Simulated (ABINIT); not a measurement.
# CsSnBr3 (Pm-3m): G0W0 with ABINIT, start to end, part 2 of 3

Aim: the G0W0 gap of CsSnBr3 (Pm-3m) on PBE, step by step.

ABINIT 10.8.3; PBE and many-body steps on it, plane waves. Known limits of the many-body steps: not at the basis limit; screening runs away on this mesh; no spin-orbit coupling; coarse k mesh.

So far. Step 2 (Ground state): The gap is direct, at (0.500, 0.500, 0.500).

**3. Bands along the symmetry lines**

Level of this step: DFT, PBE, plane waves, norm-conserving pseudopotentials (ABINIT).

The cheap functional maps the bands first; the places of the edges decide which points the dearer methods must see.

Contents of run.abi:

```
acell 3*1.0 Angstrom
rprim 
  5.839005610000 0.000000000000 0.000000000000
  0.000000000000 5.839005610000 0.000000000000
  0.000000000000 0.000000000000 5.839005610000
ntypat 3
znucl 55 50 35
natom 5
typat 1 2 3 3 3
xred 
  0.000000000000 0.000000000000 0.000000000000
  0.500000000000 0.500000000000 0.500000000000
  0.500000000000 0.000000000000 0.500000000000
  0.500000000000 0.500000000000 0.000000000000
  0.000000000000 0.500000000000 0.500000000000
pp_dirpath "pseudos"
pseudos "Cs.upf, Sn.upf, Br.upf"
ecut 38
iscf -2
irdden 1
kptopt 0
nkpt 50
kpt 
  0.00000000 0.00000000 0.00000000
  0.00000000 0.06250000 0.00000000
  0.00000000 0.12500000 0.00000000
  0.00000000 0.18750000 0.00000000
  0.00000000 0.25000000 0.00000000
  0.00000000 0.31250000 0.00000000
  0.00000000 0.37500000 0.00000000
  0.00000000 0.43750000 0.00000000
  0.00000000 0.50000000 0.00000000
  0.06250000 0.50000000 0.00000000
  0.12500000 0.50000000 0.00000000
  0.18750000 0.50000000 0.00000000
  0.25000000 0.50000000 0.00000000
  0.31250000 0.50000000 0.00000000
  0.37500000 0.50000000 0.00000000
  0.43750000 0.50000000 0.00000000
  0.50000000 0.50000000 0.00000000
  0.43750000 0.43750000 0.00000000
  0.37500000 0.37500000 0.00000000
  0.31250000 0.31250000 0.00000000
  0.25000000 0.25000000 0.00000000
  0.18750000 0.18750000 0.00000000
  0.12500000 0.12500000 0.00000000
  0.06250000 0.06250000 0.00000000
  0.00000000 0.00000000 0.00000000
  0.06250000 0.06250000 0.06250000
  0.12500000 0.12500000 0.12500000
  0.18750000 0.18750000 0.18750000
  0.25000000 0.25000000 0.25000000
  0.31250000 0.31250000 0.31250000
  0.37500000 0.37500000 0.37500000
  0.43750000 0.43750000 0.43750000
  0.50000000 0.50000000 0.50000000
  0.43750000 0.50000000 0.43750000
  0.37500000 0.50000000 0.37500000
  0.31250000 0.50000000 0.31250000
  0.25000000 0.50000000 0.25000000
  0.18750000 0.50000000 0.18750000
  0.12500000 0.50000000 0.12500000
  0.06250000 0.50000000 0.06250000
  0.00000000 0.50000000 0.00000000
  0.50000000 0.50000000 0.50000000
  0.50000000 0.50000000 0.43750000
  0.50000000 0.50000000 0.37500000
  0.50000000 0.50000000 0.31250000
  0.50000000 0.50000000 0.25000000
  0.50000000 0.50000000 0.18750000
  0.50000000 0.50000000 0.12500000
  0.50000000 0.50000000 0.06250000
  0.50000000 0.50000000 0.00000000
istwfk *1
nband 48
nbdbuf 2
tolwfr 1e-08
nstep 40
prtwf 0
prtvol 0
indata_prefix "in"
outdata_prefix "out"
tmpdata_prefix "tmp"
```

The run is started by

```sh
OMP_NUM_THREADS=1 mpirun -n 8 abinit run.abi > log
```

Numbers of over 12 decimals in the logs are rounded to 6 here.

The log of the run:

```text
.Version 10.8.3 of ABINIT. v10.8.2 released Aug 2026.

 Symmetries : space group Pm -3 m (#221); Bravais cP (primitive cubic)
[... echo of the input left out ...]
== DATASET  1 ==================================================================
-   mpi_nproc: 8, omp_nthreads: 1 (-1 if OMP is not activated)

--- !DatasetInfo
iteration_state: {dtset: 1, }
dimensions: {natom: 5, nkpt: 50, mband: 48, nsppol: 1, nspinor: 1, nspden: 1, mpw: 15155, }
cutoff_energies: {ecut:  38.0, pawecutdg:  -1.0, }
electrons: {nelect:   8.20000000E+01, charge:   0.00000000E+00, occopt:   1.00000000E+00, tsmear:   1.00000000E-02, }

 Real(R)+Recip(G) space primitive vectors, cartesian coordinates (Bohr,Bohr^-1):
 R(1)= 11.0341215  0.0000000  0.0000000  G(1)=  0.0906280  0.0000000  0.0000000
 R(2)=  0.0000000 11.0341215  0.0000000  G(2)=  0.0000000  0.0906280  0.0000000
 R(3)=  0.0000000  0.0000000 11.0341215  G(3)=  0.0000000  0.0000000  0.0906280
 Unit cell volume ucvol=  1.3434245E+03 bohr^3
 Angles (23,13,12)=  9.00000000E+01  9.00000000E+01  9.00000000E+01 degrees

 getcut: wavevector=  0.0000  0.0000  0.0000  ngfft=  64  64  64
         ecut(hartree)=     38.000   => boxcut(ratio)=   2.09019

--- Pseudopotential description ------------------------------------------------
- Cs Generated using ONCVPSP code by D. R. Hamann
- 55.00000   9.00000  171031                  znucl, zion, pspdat
12 -101130 3 -1 2414                          pspcod,pspxc,lmax,lloc,mmax
     nproj     2     2     2     2
  pspatm : epsatm=   22.81663564
         --- l  ekb(1:nproj) -->
             0    6.176104    0.756334
             1    6.263084    0.786397
             2    3.737592    0.906929
[...]
pspatm: atomic psp has been read  and splines computed

- Sn Generated using ONCVPSP code by D. R. Hamann
- 50.00000  22.00000  171031                  znucl, zion, pspdat
12 -101130 2 -1 1628                          pspcod,pspxc,lmax,lloc,mmax
     nproj     2     2     2     0
  pspatm : epsatm=   27.31087254
         --- l  ekb(1:nproj) -->
[...]
pspatm: atomic psp has been read  and splines computed

- Br Generated using ONCVPSP code by D. R. Hamann
- 35.00000  17.00000  171031                  znucl, zion, pspdat
12 -101130 2 -1 1098                          pspcod,pspxc,lmax,lloc,mmax
     nproj     2     2     2     0
  pspatm : epsatm=   32.00824270
         --- l  ekb(1:nproj) -->
[...]
pspatm: atomic psp has been read  and splines computed

--------------------------------------------------------------------------------

================================================================================
 prteigrs : about to open file out_EIG
 Non-SCF case, kpt    1 (  0.00000  0.00000  0.00000), residuals and eigenvalues=
  5.31E-09  1.81E-09  2.85E-09  4.48E-09  3.45E-09  3.71E-09  4.49E-09  2.70E-09
[...]
Non-SCF case, kpt   49 (  0.50000  0.50000  0.06250), residuals and eigenvalues=
[...]
Non-SCF case, kpt   50 (  0.50000  0.50000  0.00000), residuals and eigenvalues=
[...]
-1.2832E-02 -1.1077E-02 -1.1077E-02  1.6119E-02  7.2390E-02  1.4586E-01
  1.4586E-01  2.5261E-01  2.7007E-01  2.8605E-01  2.8994E-01  3.0365E-01

--- !ResultsGS
iteration_state: {dtset: 1, }
comment   : Summary of ground state results
lattice_vectors:
- [ 11.0341215,   0.0000000,   0.0000000, ]
- [  0.0000000,  11.0341215,   0.0000000, ]
- [  0.0000000,   0.0000000,  11.0341215, ]
lattice_lengths: [  11.03412,   11.03412,   11.03412, ]
lattice_angles: [ 90.000,  90.000,  90.000, ] # degrees, (23, 13, 12)
lattice_volume:   1.3434245E+03
convergence: {deltae:  0.000E+00, res2:  0.000E+00, residm:  9.994E-09, diffor:  0.000E+00, }
etotal    :  -6.51293809E+02
entropy   :   0.00000000E+00
fermie    :   1.08042186E-01
cartesian_stress_tensor: null
pressure_GPa: null
xred      :
- [  0.0000E+00,   0.0000E+00,   0.0000E+00, Cs]
- [  5.0000E-01,   5.0000E-01,   5.0000E-01, Sn]
- [  5.0000E-01,   0.0000E+00,   5.0000E-01, Br]
- [  5.0000E-01,   5.0000E-01,   0.0000E+00, Br]
- [  0.0000E+00,   5.0000E-01,   5.0000E-01, Br]
cartesian_forces: null
force_length_stats: {min: null, max: null, mean: null, }

 Integrated electronic density in atomic spheres:
 ------------------------------------------------
 Atom  Sphere_radius  Integrated_density
[...]
================================================================================

 ----iterations are completed or convergence reached----

 Mean square residual over all n,k,spin=   60.891E-10; max=  99.936E-10
 reduced coordinates (array xred) for    5 atoms
[...]
0.500000000000      0.500000000000      0.000000000000
       0.000000000000      0.500000000000      0.500000000000

 cartesian coordinates (angstrom) at end:
    1      0.000000     0.000000     0.000000
    2      2.919503     2.919503     2.919503
    3      2.919503     0.000000     2.919503
    4      2.919503     2.919503     0.000000
    5      0.000000     2.919503     2.919503
 length scales=  1.889726125908  1.889726125908  1.889726125908 bohr
              =  1.000000000000  1.000000000000  1.000000000000 angstroms
 prteigrs : about to open file out_EIG
 Eigenvalues (hartree) for nkpt=  50  k points:
 kpt#   1, nband= 48, wtk=  1.00000, kpt=  0.0000  0.0000  0.0000 (reduced coord)
[...]
kpt#   2, nband= 48, wtk=  1.00000, kpt=  0.0000  0.0625  0.0000 (reduced coord)
[...]
kpt#   3, nband= 48, wtk=  1.00000, kpt=  0.0000  0.1250  0.0000 (reduced coord)
[...]
kpt#  49, nband= 48, wtk=  1.00000, kpt=  0.5000  0.5000  0.0625 (reduced coord)
[...]
kpt#  50, nband= 48, wtk=  1.00000, kpt=  0.5000  0.5000  0.0000 (reduced coord)
[...]
-0.07484   -0.03716   -0.01306   -0.01283   -0.01283   -0.01108   -0.01108    0.01612
   0.07239    0.14586    0.14586    0.25261    0.27007    0.28605    0.28994    0.30365

== END DATASET(S) ==============================================================
================================================================================

 -outvars: echo values of variables after computation  --------
            nband          48
             nkpt          50
          spgroup         221
 [... the other variables as echoed above ...]

 Calculation completed.
```

Wall time 2.4 min (8 MPI ranks of Intel Xeon 6975P-C (Granite Rapids), shared host); peak memory 1.4 GiB.

Numbers from this step:

```yaml
gap: 0.5029 eV
k_of_the_valence_top: 0.5, 0.5, 0.5
k_of_the_conduction_bottom: 0.5, 0.5, 0.5
least_direct_gap: 0.5029 eV
```

The gap is 0.503 eV, as in the run before at this level.

Electronic bands along the path, in eV, zero at the top of the highest filled band:

| point | band 38 | band 39 | band 40 | band 41 | band 42 | band 43 | band 44 | band 45 |
| --- | --- | --- | --- | --- | --- | --- | --- | --- |
| Γ | -2.99 | -2.86 | -2.86 | -2.86 | 2.26 | 3.30 | 3.30 | 3.95 |
| halfway | -3.05 | -2.92 | -2.92 | -2.75 | 2.83 | 3.22 | 3.69 | 3.76 |
| X | -3.12 | -2.97 | -2.97 | -1.99 | 1.49 | 3.69 | 4.33 | 4.34 |
| halfway | -3.10 | -3.03 | -2.72 | -1.72 | 1.26 | 2.80 | 4.08 | 4.15 |
| M | -3.24 | -3.24 | -2.50 | -0.97 | 1.03 | 1.03 | 3.93 | 4.41 |
| halfway | -3.03 | -2.98 | -2.75 | -2.56 | 2.85 | 2.97 | 3.43 | 4.02 |
| Γ | -2.99 | -2.86 | -2.86 | -2.86 | 2.26 | 3.30 | 3.30 | 3.95 |
| halfway | -2.77 | -2.77 | -2.75 | -2.43 | 2.61 | 2.61 | 2.88 | 3.72 |
| R | -2.49 | -2.49 | -2.49 | 0.00 | 0.50 | 0.50 | 0.50 | 3.75 |
| halfway | -2.84 | -2.78 | -2.67 | -1.53 | 1.02 | 2.43 | 2.70 | 4.06 |
| X | -3.12 | -2.97 | -2.97 | -1.99 | 1.49 | 3.69 | 4.33 | 4.34 |
| jump to R | -2.49 | -2.49 | -2.49 | 0.00 | 0.50 | 0.50 | 0.50 | 3.75 |
| halfway | -2.77 | -2.77 | -2.50 | -0.79 | 0.77 | 0.77 | 2.40 | 4.19 |
| M | -3.24 | -3.24 | -2.50 | -0.97 | 1.03 | 1.03 | 3.93 | 4.41 |

**4. Empty states on the mesh, 2×2×2 mesh, 209 bands**

The sums over transitions need many empty states on a uniform mesh; this step solves for them.

Contents of run.abi:

```
acell 3*1.0 Angstrom
rprim 
  5.839005610000 0.000000000000 0.000000000000
  0.000000000000 5.839005610000 0.000000000000
  0.000000000000 0.000000000000 5.839005610000
ntypat 3
znucl 55 50 35
natom 5
typat 1 2 3 3 3
xred 
  0.000000000000 0.000000000000 0.000000000000
  0.500000000000 0.500000000000 0.500000000000
  0.500000000000 0.000000000000 0.500000000000
  0.500000000000 0.500000000000 0.000000000000
  0.000000000000 0.500000000000 0.500000000000
pp_dirpath "pseudos"
pseudos "Cs.upf, Sn.upf, Br.upf"
ecut 38
ngkpt 2 2 2
nshiftk 1
shiftk 0 0 0
kptopt 1
chksymbreak 0
iscf -2
irdden 1
istwfk *1
nband 209
nbdbuf 18
tolwfr 1e-09
nstep 60
prtvol 0
indata_prefix "in"
outdata_prefix "out"
tmpdata_prefix "tmp"
```

The log of the run:

```text
.Version 10.8.3 of ABINIT. v10.8.2 released Aug 2026.

 Symmetries : space group Pm -3 m (#221); Bravais cP (primitive cubic)
[... echo of the input left out ...]
== DATASET  1 ==================================================================
-   mpi_nproc: 8, omp_nthreads: 1 (-1 if OMP is not activated)
-    --> not optimal distribution: autoparal keyword recommended in input file <--

--- !DatasetInfo
iteration_state: {dtset: 1, }
dimensions: {natom: 5, nkpt: 4, mband: 209, nsppol: 1, nspinor: 1, nspden: 1, mpw: 15155, }
cutoff_energies: {ecut:  38.0, pawecutdg:  -1.0, }
electrons: {nelect:   8.20000000E+01, charge:   0.00000000E+00, occopt:   1.00000000E+00, tsmear:   1.00000000E-02, }

 Real(R)+Recip(G) space primitive vectors, cartesian coordinates (Bohr,Bohr^-1):
 R(1)= 11.0341215  0.0000000  0.0000000  G(1)=  0.0906280  0.0000000  0.0000000
 R(2)=  0.0000000 11.0341215  0.0000000  G(2)=  0.0000000  0.0906280  0.0000000
 R(3)=  0.0000000  0.0000000 11.0341215  G(3)=  0.0000000  0.0000000  0.0906280
 Unit cell volume ucvol=  1.3434245E+03 bohr^3
 Angles (23,13,12)=  9.00000000E+01  9.00000000E+01  9.00000000E+01 degrees

 getcut: wavevector=  0.0000  0.0000  0.0000  ngfft=  64  64  64
         ecut(hartree)=     38.000   => boxcut(ratio)=   2.09019

--- Pseudopotential description ------------------------------------------------
- Cs Generated using ONCVPSP code by D. R. Hamann
- 55.00000   9.00000  171031                  znucl, zion, pspdat
12 -101130 3 -1 2414                          pspcod,pspxc,lmax,lloc,mmax
     nproj     2     2     2     2
  pspatm : epsatm=   22.81663564
         --- l  ekb(1:nproj) -->
             0    6.176104    0.756334
             1    6.263084    0.786397
             2    3.737592    0.906929
[...]
pspatm: atomic psp has been read  and splines computed

- Sn Generated using ONCVPSP code by D. R. Hamann
- 50.00000  22.00000  171031                  znucl, zion, pspdat
12 -101130 2 -1 1628                          pspcod,pspxc,lmax,lloc,mmax
     nproj     2     2     2     0
  pspatm : epsatm=   27.31087254
         --- l  ekb(1:nproj) -->
[...]
pspatm: atomic psp has been read  and splines computed

- Br Generated using ONCVPSP code by D. R. Hamann
- 35.00000  17.00000  171031                  znucl, zion, pspdat
12 -101130 2 -1 1098                          pspcod,pspxc,lmax,lloc,mmax
     nproj     2     2     2     0
  pspatm : epsatm=   32.00824270
         --- l  ekb(1:nproj) -->
[...]
pspatm: atomic psp has been read  and splines computed

--------------------------------------------------------------------------------

================================================================================
 prteigrs : about to open file out_EIG
 Non-SCF case, kpt    1 (  0.00000  0.00000  0.00000), residuals and eigenvalues=
  6.42E-10  2.86E-10  3.64E-10  7.57E-10  3.18E-10  3.67E-10  3.56E-10  3.72E-10
  4.14E-10  4.24E-10  3.12E-10  3.79E-10  4.41E-10  2.81E-10  3.63E-10  4.50E-10
  4.19E-10  2.88E-10  3.68E-10  8.39E-10  5.05E-10  7.59E-10  1.31E-10  3.24E-10
[...]
1.37E-04
 -4.6808E+00 -3.0553E+00 -3.0553E+00 -3.0553E+00 -2.1458E+00 -2.1458E+00
 -2.1458E+00 -2.1442E+00 -2.1442E+00 -2.1442E+00 -2.1442E+00 -2.1442E+00
 -2.1442E+00 -2.1397E+00 -2.1397E+00 -2.1397E+00 -2.1397E+00 -2.1397E+00
[...]
1.6229E+00  1.6583E+00  1.6583E+00  1.6583E+00  1.7136E+00  1.7136E+00
  1.7136E+00  1.7325E+00  1.7564E+00  1.7567E+00  1.7577E+00  1.7616E+00
  1.7629E+00  1.7680E+00  1.7697E+00  1.7712E+00  1.7720E+00
 prteigrs : prtvol=0 or 1, do not print more k-points.

--- !ResultsGS
iteration_state: {dtset: 1, }
comment   : Summary of ground state results
lattice_vectors:
- [ 11.0341215,   0.0000000,   0.0000000, ]
- [  0.0000000,  11.0341215,   0.0000000, ]
- [  0.0000000,   0.0000000,  11.0341215, ]
lattice_lengths: [  11.03412,   11.03412,   11.03412, ]
lattice_angles: [ 90.000,  90.000,  90.000, ] # degrees, (23, 13, 12)
lattice_volume:   1.3434245E+03
convergence: {deltae:  0.000E+00, res2:  0.000E+00, residm:  9.985E-10, diffor:  0.000E+00, }
etotal    :  -6.51293809E+02
entropy   :   0.00000000E+00
fermie    :   1.08042186E-01
cartesian_stress_tensor: null
pressure_GPa: null
xred      :
- [  0.0000E+00,   0.0000E+00,   0.0000E+00, Cs]
- [  5.0000E-01,   5.0000E-01,   5.0000E-01, Sn]
- [  5.0000E-01,   0.0000E+00,   5.0000E-01, Br]
- [  5.0000E-01,   5.0000E-01,   0.0000E+00, Br]
- [  0.0000E+00,   5.0000E-01,   5.0000E-01, Br]
cartesian_forces: null
force_length_stats: {min: null, max: null, mean: null, }

 Integrated electronic density in atomic spheres:
 ------------------------------------------------
 Atom  Sphere_radius  Integrated_density
[...]
================================================================================

 ----iterations are completed or convergence reached----

 Mean square residual over all n,k,spin=   50.760E-11; max=  99.854E-11
 reduced coordinates (array xred) for    5 atoms
[...]
0.500000000000      0.500000000000      0.000000000000
       0.000000000000      0.500000000000      0.500000000000

 cartesian coordinates (angstrom) at end:
    1      0.000000     0.000000     0.000000
    2      2.919503     2.919503     2.919503
    3      2.919503     0.000000     2.919503
    4      2.919503     2.919503     0.000000
    5      0.000000     2.919503     2.919503
 length scales=  1.889726125908  1.889726125908  1.889726125908 bohr
              =  1.000000000000  1.000000000000  1.000000000000 angstroms
 prteigrs : about to open file out_EIG
 Eigenvalues (hartree) for nkpt=   4  k points:
 kpt#   1, nband=209, wtk=  0.12500, kpt=  0.0000  0.0000  0.0000 (reduced coord)
[...]
1.62289    1.65832    1.65832    1.65832    1.71362    1.71362    1.71363    1.73251
   1.75642    1.75668    1.75774    1.76165    1.76289    1.76796    1.76972    1.77117
   1.77198
 prteigrs : prtvol=0 or 1, do not print more k-points.

== END DATASET(S) ==============================================================
================================================================================

 -outvars: echo values of variables after computation  --------
            nband         209
             nkpt           4
          spgroup         221
 [... the other variables as echoed above ...]

 Calculation completed.
```

Elapsed: 2.6 min, on 8 MPI ranks; peak memory 0.97 GiB.

This step gave:

| Property | Result |
| --- | --- |
| gap | 0.5029 eV |
| k of the valence top | 0.5, 0.5, 0.5 |
| k of the conduction bottom | 0.5, 0.5, 0.5 |
| least direct gap | 0.5029 eV |
| k points computed | 4 |
| lowest point of the top converged band, above the valence top | 41.22 eV |

On this mesh the gap is 0.503 eV.

**5. Screening, 2×2×2 mesh, 191 bands, screening to 108.8 eV**

The RPA dielectric matrix is built and inverted for each q.

This step: RPA screening on PBE, plane waves, norm-conserving pseudopotentials.

run.abi, as its differences from that of step 4:

```diff
@@ -23,10 +23,11 @@
 chksymbreak 0
-iscf -2
-irdden 1
 istwfk *1
-nband 209
-nbdbuf 18
-tolwfr 1e-09
-nstep 60
-prtvol 0
+occopt 1
+irdwfk 1
+optdriver 3
+nband 191
+ecuteps 4
+inclvkb 2
+awtr 1
+symchi 1
 indata_prefix "in"
```

The log of the run:

```text
.Version 10.8.3 of ABINIT. v10.8.2 released Aug 2026.

 Symmetries : space group Pm -3 m (#221); Bravais cP (primitive cubic)
[... echo of the input left out ...]
== DATASET  1 ==================================================================
-   mpi_nproc: 8, omp_nthreads: 1 (-1 if OMP is not activated)

--- !DatasetInfo
iteration_state: {dtset: 1, }
dimensions: {natom: 5, nkpt: 4, mband: 191, nsppol: 1, nspinor: 1, nspden: 1, mpw: 15155, }
cutoff_energies: {ecut:  38.0, pawecutdg:  -1.0, }
electrons: {nelect:   8.20000000E+01, charge:   0.00000000E+00, occopt:   1.00000000E+00, tsmear:   1.00000000E-02, }

 SCREENING: Calculation of the susceptibility and dielectric matrices

 Based on a program developped by R.W. Godby, V. Olevano, G. Onida, and L. Reining.
 Incorporated in ABINIT by V. Olevano, G.-M. Rignanese, and M. Torrent.
.Using double precision arithmetic ; gwpc =  8

[... cell and pseudopotentials left out ...]
--------------------------------------------------------------------------------

 ==== K-mesh for the wavefunctions ====
 Number of points in the irreducible wedge :     4
[... list of points left out ...]
 Together with 48 symmetry operations and time-reversal symmetry
 yields     8 points in the full Brillouin Zone.

 ==== Q-mesh for the screening function ====
 Number of points in the irreducible wedge :     4
[... list of points left out ...]
 Together with 48 symmetry operations and time-reversal symmetry
 yields     8 points in the full Brillouin Zone.

 setmesh: FFT mesh size selected  =    45x   45x   45
          total number of points  =        91125

 vcoul_init : cutoff-mode = AUXILIARY_FUNCTION
 q-points for optical limit:   1
     1)      0.000010    0.000020    0.000030

- screening: taking advantage of time-reversal symmetry
- Maximum band index for partially occupied states nbvw = 41
- Remaining bands to be divided among processors   nbcw = 150
- Number of bands treated by each node ~18

 Number of electrons calculated from density =   82.0000; Expected =   82.0000
 average of density, n =  0.061038
 r_s =    1.5756
 omega_plasma =   23.8317 [eV]

 calculating chi0 at frequencies [eV] :
  1    0.000000E+00    0.000000E+00
  2    0.000000E+00    2.383175E+01

--------------------------------------------------------------------------------
  q-point number  1        q = ( 0.000000, 0.000000, 0.000000) [r.l.u.]
--------------------------------------------------------------------------------
[... chi0 elements left out ...]
 For q-point:  0.000010 0.000020 0.000030
  dielectric constant = 109.1768
  dielectric constant without local fields = 137.8965

  Average fulfillment of the sum rule on Im[epsilon] for q-point    1 :     45.11  [%]
[... wings left out ...]
  q-point number  2        q = ( 0.500000, 0.000000, 0.000000) [r.l.u.]
--------------------------------------------------------------------------------
[... chi0 elements left out ...]
  Average fulfillment of the sum rule on Im[epsilon] for q-point    2 :     49.24  [%]

 [... 2 further q-points ...]
```

Elapsed: 76 s, on 8 MPI ranks; peak memory 5.2 GiB.

This step gave:

| Quantity | Value |
| --- | --- |
| ε∞ with local fields, on this mesh, along the program's q direction | 109.2 |
| the same without local fields | 137.9 |
| plasma frequency | 23.83 eV |
| plane waves in the screening matrix | 485 |

Local fields lower ε∞ by 21 %. The value itself is an artefact of the mesh, where one narrow direct gap carries too much weight.

(Part 2 of 3 ends here.)

[Paths, hosts, dates, memory and timing lines, banners, echoed tables and standing remarks are left out of the program output.]

[Logs are printed without paths, hosts, clocks, repeated set-up lines and the standing remarks that a program may print on its own settings, such as how far it seeks lower states.]

[Runs of the session that timed out or met a known fault of the program may be left out.]

[Hosts, paths, dates, database ids (printed as entryN), source tags and the programs' standing remarks are cut or masked in the printed files.]

[G0W0 gaps are taken among the corrected bands and points alone; a level outside them can change the order at an edge.]

[Where the unnamed code stands beside ABINIT at settings called matched, ABINIT's density can come from a denser mesh and the files from another edition; pairs whose starting gaps differed by over 0.03 eV were left out, so agreement reads better than it is.]
